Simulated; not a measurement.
## A convergence test on CrPbO4 (Crocoite): k mesh of the hybrid

How far can the k mesh of the hybrid be lowered for the gap of CrPbO4 (Crocoite)?

Calculated with the unnamed code; DFT, HSE06, plane waves, PAW.

## (1) The structure

It takes space group P2_1/c (No. 14, monoclinic). Conventional cell: a = 6.790 Å, b = 7.430 Å, c = 8.718 Å, α = 90.00°, β = 127.10°, γ = 90.00°. Nearest to Cr lie 4 O at 1.63 to 1.66 Å. Nearest to Pb lie 6 O at 2.46 to 2.73 Å. O has 1 Cr at 1.66 Å and 2 Pb at 2.46 to 2.54 Å nearest. Nearest to O lie 1 Cr at 1.64 Å and 1 Pb at 2.47 Å. Nearest to O lie 1 Cr at 1.64 Å and 1 Pb at 2.53 Å. O has 1 Cr at 1.63 Å and 2 Pb at 2.56 to 2.73 Å nearest. Farther neighbours and most contacts between anions are not listed.

Geometry: measured cell, ions relaxed with LDA. The runs that relaxed it are not among those shown. Spin-orbit coupling is left out unless a step names it. The default PAW set here is soft_2. Its files were made with PBE.

## (2) k mesh of the hybrid: 2×2×2

Contents of input.yaml:

```yaml
crystal:
  lattice:
    - [6.79, 0.0, 0.0]
    - [0.0, 7.43, 0.0]
    - [-5.2586571924, 0.0, 6.9533725059]
  atoms:
    - { symbol: Cr, position: [0.6827455781, 0.1648256637, 0.7987421291] }
    - { symbol: Cr, position: [0.3172544219, 0.6648256637, 0.7012578709] }
    - { symbol: Cr, position: [0.3172544219, 0.8351743363, 0.2012578709] }
    - { symbol: Cr, position: [0.6827455781, 0.3351743363, 0.2987421291] }
    - { symbol: Pb, position: [0.1871410961, 0.1341125341, 0.7842370291] }
    - { symbol: Pb, position: [0.8128589039, 0.6341125341, 0.7157629709] }
    - { symbol: Pb, position: [0.8128589039, 0.8658874659, 0.2157629709] }
    - { symbol: Pb, position: [0.1871410961, 0.3658874659, 0.2842370291] }
    - { symbol: O, position: [0.6494316439, 0.0945511798, 0.9623487129] }
    - { symbol: O, position: [0.3505683561, 0.5945511798, 0.5376512871] }
    - { symbol: O, position: [0.3505683561, 0.9054488202, 0.0376512871] }
    - { symbol: O, position: [0.6494316439, 0.4054488202, 0.4623487129] }
    - { symbol: O, position: [0.8549356126, 0.3467126587, 0.8754310506] }
    - { symbol: O, position: [0.1450643874, 0.8467126587, 0.6245689494] }
    - { symbol: O, position: [0.1450643874, 0.6532873413, 0.1245689494] }
    - { symbol: O, position: [0.8549356126, 0.1532873413, 0.3754310506] }
    - { symbol: O, position: [0.1828208078, 0.5129152685, 0.7454805302] }
    - { symbol: O, position: [0.8171791922, 1.0129152685, 0.7545194698] }
    - { symbol: O, position: [0.8171791922, 0.4870847315, 0.2545194698] }
    - { symbol: O, position: [0.1828208078, -0.0129152685, 0.2454805302] }
    - { symbol: O, position: [0.4038137271, 0.2105375638, 0.6106746281] }
    - { symbol: O, position: [0.5961862729, 0.7105375638, 0.8893253719] }
    - { symbol: O, position: [0.5961862729, 0.7894624362, 0.3893253719] }
    - { symbol: O, position: [0.4038137271, 0.2894624362, 0.1106746281] }
kpoints:
  mp_grid: { grid: [2, 2, 2] }
  band_path:
    path:
      - [0.0, 0.0, 0.0]
      - [0.0, 0.5, 0.0]
      - [0.0, 0.5, 0.5]
      - [0.0, 0.0, 0.5]
      - [-0.5, 0.0, 0.5]
      - [-0.5, 0.5, 0.5]
      - [-0.5, 0.5, 0.0]
      - [-0.5, 0.0, 0.0]
      - [-0.5, 0.0, 0.25]
    npoints: 1
hamiltonian:
  xc: hse06
scf:
  occupations: { method: fixed }
  n_extra_bands: 12
output:
  eigenvalues: true
```

Command:

```
dft run input.yaml --threads 24 --pin off --max-ram 82944MiB --backend cuda --events-out ev --progress --plain --runs-dir out --devices 1 --max-vram 78GiB
```

Numbers of over 12 decimals in the logs are rounded to 6 here.

The program printed:

```text
scf.n_extra_bands = 12 over 104 filled bands (N_el = 208.0): the run solves 116 bands
GPUs: using 1 of 1 available (devices: 1).
Engine: dft, aarch64-unknown-linux-gnu
Pseudopotentials: kind: paw
Pseudopotential: Cr, paw, valence charge 14, recommended cutoff 420 eV (normal), Cr.paw
Pseudopotential: Pb, paw, valence charge 14, recommended cutoff 420 eV (normal), Pb.paw
Pseudopotential: O, paw, valence charge 6, recommended cutoff 420 eV (normal), O.paw
Functional definition: HSE06
  parameter a = 0.25
  parameter omega = 0.11/bohr
  exchange = pbe_x - a*pbe_x_sr(omega) + a*exact_x_sr(omega)
  correlation = pbe_c
davidson cushion auto → on  (no smearing: the cushion is to keep the highest requested band from converging to the state above it; pin scf.eigensolver.cushion to override)
[...]
Crystal: 24 atoms, lattice volume = 350.796 Å³
Basis set: ecut = 420 eV, 6843 PW (Γ)
Bands: 116, of which v1, the nominal top of the filled ones, is band 104 counted from 1 (103 counted from 0)
Symmetry: 4 space group operations
Space group: P21/c (ITA 14), of the structure as read, at distance tolerance 7.1e-5 Å
k-points: 8
Non-local potential: Cr, projectors of the file, l = 0: 3, l = 1: 2, l = 2: 3, l = 3: 1
Non-local potential: Pb, projectors of the file, l = 0: 2, l = 1: 2, l = 2: 2, l = 3: 2
Non-local potential: O, projectors of the file, l = 0: 2, l = 1: 2, l = 2: 1
PAW form: soft (Blöchl's): semilocal exchange-correlation on the pseudo side does not see the compensation charge
PAW frozen core: Cr, regenerated for the run's functional, and the local potential with it (the file was generated under x = pbe(κ = 0.804, μ = 0.219515), c = pbe(β = 0.066725))
PAW frozen core: Pb, regenerated for the run's functional, and the local potential with it (the file was generated under x = pbe(κ = 0.804, μ = 0.219515), c = pbe(β = 0.066725))
PAW frozen core: O, regenerated for the run's functional, and the local potential with it (the file was generated under x = pbe(κ = 0.804, μ = 0.219515), c = pbe(β = 0.066725))
PAW one-centre angular grid: Cr, 590 points (default); XC on 64 Gauss nodes
PAW one-centre angular grid: Pb, 590 points (default); XC on 64 Gauss nodes
PAW one-centre angular grid: O, 110 points (default); XC on 96 Gauss nodes
Initial density: superposition of atomic densities (neutral atoms: chi_scale 0, normalization atom), corrected by the library's trained network
Initial wavefunctions: pseudopotential atomic-orbital guess
[...]
Functional: x = pbe(κ = 0.804, μ = 0.219515), c = pbe(β = 0.066725), warm-up for x = pbe(κ = 0.804, μ = 0.219515) + 0.25 (exact − pbe) at short range (hse, ω = 0.207870 Å⁻¹), c = pbe(β = 0.066725); HSE06 as pw.x's `hse` composes it (authors' and Libxc's form: `xc: wpbeh`)
SCF iter   1: F=—  HF=-70216.419940 eV  |F-HF|=—  |Δ(HF+E_count)|=         —  Δρ=3.65e-3  dr2=5.08e-2  ethr=1.77e-3  ⟨swp⟩=5.8  Hψ=4115  notcnv=0
preconditioner: auto → none  [insulator: Δε(μ)=1.832 eV  Ē_g=11.122 eV  n_scr=90 (ndim 8)  ℏωp=26.3 eV  f_vac=0.081]
SCF iter   2: F=—  HF=-70216.460144 eV  |F-HF|=—  |Δ(HF+E_count)|=   4.02e-2  Δρ=8.48e-3  dr2=3.01e-1  ethr=2.44e-5  ⟨swp⟩=5.0  Hψ=3223  notcnv=0
[...]
SCF iter   5: F=-70216.429192 eV  HF=-70216.428885 eV  |F-HF|=3.07e-4  |Δ(HF+E_count)|=   5.15e-4  Δρ=3.72e-4  dr2=1.86e-4  ethr=9.32e-8  ⟨swp⟩=3.9  Hψ=4561  notcnv=0
SCF 1 stopped early in 5 iterations: F = -70216.429192 eV  dr2 = 1.86e-4
  greatest PAW one-centre occupation: 1.000 electrons in one spin orbital (limit 2), on the Cr atom at site 3 (counted from 0), in its partial waves of l = 0
[...]
hybrid outer 1: dexx = +1.419e-1 eV, tail = 7.09e-4 eV
[...]
SCF 3 converged in 7 iterations: F = -70215.896038 eV  dr2 = 5.18e-8
hybrid outer 2: dexx = +2.958e-5 eV, tail = 4.59e-7 eV, Δε = 3.75e-3 eV (about 1.26e-4 eV left of the loop's levels)
[...]
E_smearing   = -0.000000  (= −TS)
  E_closure    = 0.000000  (closes the sum)
  Σ components = -70215.896038   (vs F -70215.896038, Δ=1.46e-11)
--- Band table (eV; the first three rows and the last of 8) ---
  k-point 0: bands = ["-72.4826", "-72.4826", "-72.4826", "-72.4826", "-42.2646", "-42.2645", "-42.2645", "-42.2642", "-42.1867", "-42.1866", "-42.1866", "-42.1863", "-42.1808", "-42.1803", "-42.1801", "-42.1801", "-14.4249", "-14.0145", "-13.9890", "-13.9652", "-13.7588", "-13.5890", "-13.5639", "-13.5541", "-13.5354", "-13.4671", "-13.4151", "-13.3998", "-13.3651", "-13.3283", "-13.3057", "-13.2950", "-11.1653", "- [...]
  k-point 1: bands = ["-72.4826", "-72.4826", "-72.4826", "-72.4826", "-42.2646", "-42.2646", "-42.2643", "-42.2643", "-42.1867", "-42.1867", "-42.1864", "-42.1864", "-42.1806", "-42.1806", "-42.1801", "-42.1801", "-14.2392", "-14.2392", "-13.9765", "-13.9765", "-13.6467", "-13.6467", "-13.5903", "-13.5903", "-13.4699", "-13.4699", "-13.4252", "-13.4252", "-13.3551", "-13.3551", "-13.2886", "-13.2886", "-11.1603", "- [...]
  k-point 2: bands = ["-72.4826", "-72.4826", "-72.4826", "-72.4826", "-42.2646", "-42.2646", "-42.2643", "-42.2643", "-42.1867", "-42.1867", "-42.1864", "-42.1864", "-42.1805", "-42.1805", "-42.1802", "-42.1802", "-14.2591", "-14.2591", "-13.9616", "-13.9616", "-13.6186", "-13.6186", "-13.5958", "-13.5958", "-13.4619", "-13.4619", "-13.4186", "-13.4186", "-13.3744", "-13.3744", "-13.3032", "-13.3032", "-11.1529", "- [...]
  k-point 7: bands = ["-72.4826", "-72.4826", "-72.4826", "-72.4826", "-42.2648", "-42.2648", "-42.2645", "-42.2645", "-42.1866", "-42.1866", "-42.1865", "-42.1865", "-42.1805", "-42.1805", "-42.1802", "-42.1802", "-14.1248", "-14.1248", "-14.0392", "-14.0392", "-13.6727", "-13.6727", "-13.5280", "-13.5280", "-13.4735", "-13.4735", "-13.4488", "-13.4488", "-13.3674", "-13.3674", "-13.3527", "-13.3527", "-11.1530", "- [...]
```

It took 14 s on 1 × NVIDIA GB200 (shared by 2 runs) with 24 threads of Arm Neoverse V2, shared host; peak memory 2 GiB; 2.2 min of CPU time.

Numbers from this step:

```yaml
gap: 2.767 eV
valence_top_at: k = (-0.500, 0.000, 0.250)
conduction_bottom_at: Y_2
least_direct_gap: 2.853 eV
exact_exchange_fraction: 0.25
```

The gap is indirect, with the least direct gap 0.09 eV higher.

## (3) k mesh of the hybrid: 4×4×4

input.yaml: that of step 2 with these lines changed.

```diff
@@ -31,3 +31,3 @@
 kpoints:
-  mp_grid: { grid: [2, 2, 2] }
+  mp_grid: { grid: [4, 4, 4] }
   band_path:
```

The program printed:

```text
[...]
GPUs: using 1 of 1 available (devices: 1).
[...]
Crystal: 24 atoms, lattice volume = 350.796 Å³
Basis set: ecut = 420 eV, 6843 PW (Γ)
Bands: 116, of which v1, the nominal top of the filled ones, is band 104 counted from 1 (103 counted from 0)
[... 1 set-up line as in the run before ...]
[...]
k-points: 30 of 64
[...]
SCF 1 stopped early in 5 iterations: F = -70216.464955 eV  dr2 = 1.76e-4
[...]
hybrid outer 1: dexx = +1.417e-1 eV, tail = 7.01e-4 eV
[...]
SCF 3 converged in 7 iterations: F = -70215.924145 eV  dr2 = 4.46e-8
[...]
E_smearing   = -0.000000  (= −TS)
  E_closure    = 0.000000  (closes the sum)
  Σ components = -70215.924145   (vs F -70215.924145, Δ=0.00e0)
--- Band table (eV; the first three rows and the last of 30) ---
[...]
```

Wall time 60 s (1 × NVIDIA GB200 (shared by 2 runs) with 24 threads); peak memory 4 GiB.

Numbers from this step:

| Property | Result |
| --- | --- |
| gap | 2.759 eV |
| valence top at | k = (-0.500, 0.000, 0.250) |
| conduction bottom at | Y_2 |
| least direct gap | 2.845 eV |

The gap is 2.759 eV, −0.008 eV from the run before at this level.

## (4) The series

Differences are against the last row; a negative gap means that bands overlap, and a run with a band path holds that path's time. Times are wall times on 1 × NVIDIA GB200 (shared by 2 runs) with 24 threads of Arm Neoverse V2, shared host, good to a factor of about two.

```
k mesh of the hybrid  gap (eV)  direct gap (eV)  gap error (eV)  energy error (meV/atom)  irreducible k  time
               2×2×2     2.767            2.853          +0.008                     +1.2              8  14 s
               4×4×4     2.759            2.845          +0.000                     +0.0             30  60 s
```

## (5) Results

```yaml
2x2x2: 2.767 eV
4x4x4: 2.759 eV
```

In words: The gap holds to 0.02 eV from 2×2×2 on, the cheapest setting tried. At 2×2×2 the gap is off by +0.008 eV and the energy by +1 meV/atom. The gap is read over the mesh and added points near the edges, so meshes differ mainly through the density and, for a hybrid, the exchange operator. The runs have no spin polarisation. For a closed low-spin shell that is the natural state; where a d or f shell is open it is a constraint, and the gap is then not the crystal's own.

[Paths, hosts, dates, memory and timing lines, banners, echoed tables and standing remarks are left out of the program output.]

[Logs are printed without paths, hosts, clocks, repeated set-up lines and the standing remarks that a program may print on its own settings, such as how far it seeks lower states.]

[Runs of the session that timed out or met a known fault of the program may be left out.]

[Cells called generated may have been cut or substituted from an entry of the Crystallography Open Database or the Materials Project.]

[Hosts, paths, dates, database ids (printed as entryN), source tags and the programs' standing remarks are cut or masked in the printed files.]
